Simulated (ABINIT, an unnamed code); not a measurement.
Two runs on Ca2Sn (Fm-3m).

```xyz
3
Lattice="0.0000 3.7805 3.7805 3.7805 0.0000 3.7805 3.7805 3.7805 0.0000" Properties=species:S:1:pos:R:3 pbc="T T T"
Ca    5.6708    5.6708    5.6708
Ca    1.8903    1.8903    1.8903
Sn    0.0000    0.0000    0.0000
```

The cell and positions are those that the Materials Project relaxed with its own functionals (PBE, PBE+U or r2SCAN), kept fixed.

The first (ABINIT, G0W0 on PBEsol, norm-conserving files, 2×2×2 mesh, 88 bands, screening to 114.3 eV, Godby-Needs plasmon pole) moved the gap on the mesh from 0.63 eV to 1.15 eV.

Question: What gap does the second give (unnamed code, G0W0 on PBEsol, PAW, 2×2×2 mesh, 88 bands, screening to 114.29 eV, contour deformation)?

0.71 eV, that is −0.43 eV from the first. The starting gaps already differ by −0.11 eV, and the corrections by −0.33 eV.

The 2×2×2 mesh is coarse for this cell (its supercell is 11 Å along the shortest edge). The RPA ε∞ on it, from the PBEsol start, is 63.86; such meshes misread the long-range screening, most where the gap is narrow.

The RPA ε∞ on this mesh reaches over 25; with a narrow direct gap a coarse mesh can overstate it, and the correction is then too small.

Measured cost of this study's runs, whether or not they are used above (PBEsol, Ca2Sn, 3 atoms), all on 1 thread of Arm Neoverse V1, shared host:

| program | run | k-mesh | cutoff | bands | empty bands | screening cutoff | frequencies | wall time |
| --- | --- | --- | --- | --- | --- | --- | --- | --- |
| unnamed code | G0W0 | 2×2×2 | 420 eV | – | 71 | 114.3 eV | contour deformation | 5.7 s |

Each time is that of one step. Some steps read the files of earlier runs, which need not all be listed here.

[Paths, hosts, dates, memory and timing lines, banners, echoed tables and standing remarks are left out of the program output.]

[Logs are printed without paths, hosts, clocks, repeated set-up lines and the standing remarks that a program may print on its own settings, such as how far it seeks lower states.]

[Runs of the session that timed out or met a known fault of the program may be left out.]

[Hosts, paths, dates, database ids (printed as entryN), source tags and the programs' standing remarks are cut or masked in the printed files.]

[G0W0 gaps are taken among the corrected bands and points alone; a level outside them can change the order at an edge.]

[Where the unnamed code stands beside ABINIT at settings called matched, ABINIT's density can come from a denser mesh and the files from another edition; pairs whose starting gaps differed by over 0.03 eV were left out, so agreement reads better than it is.]
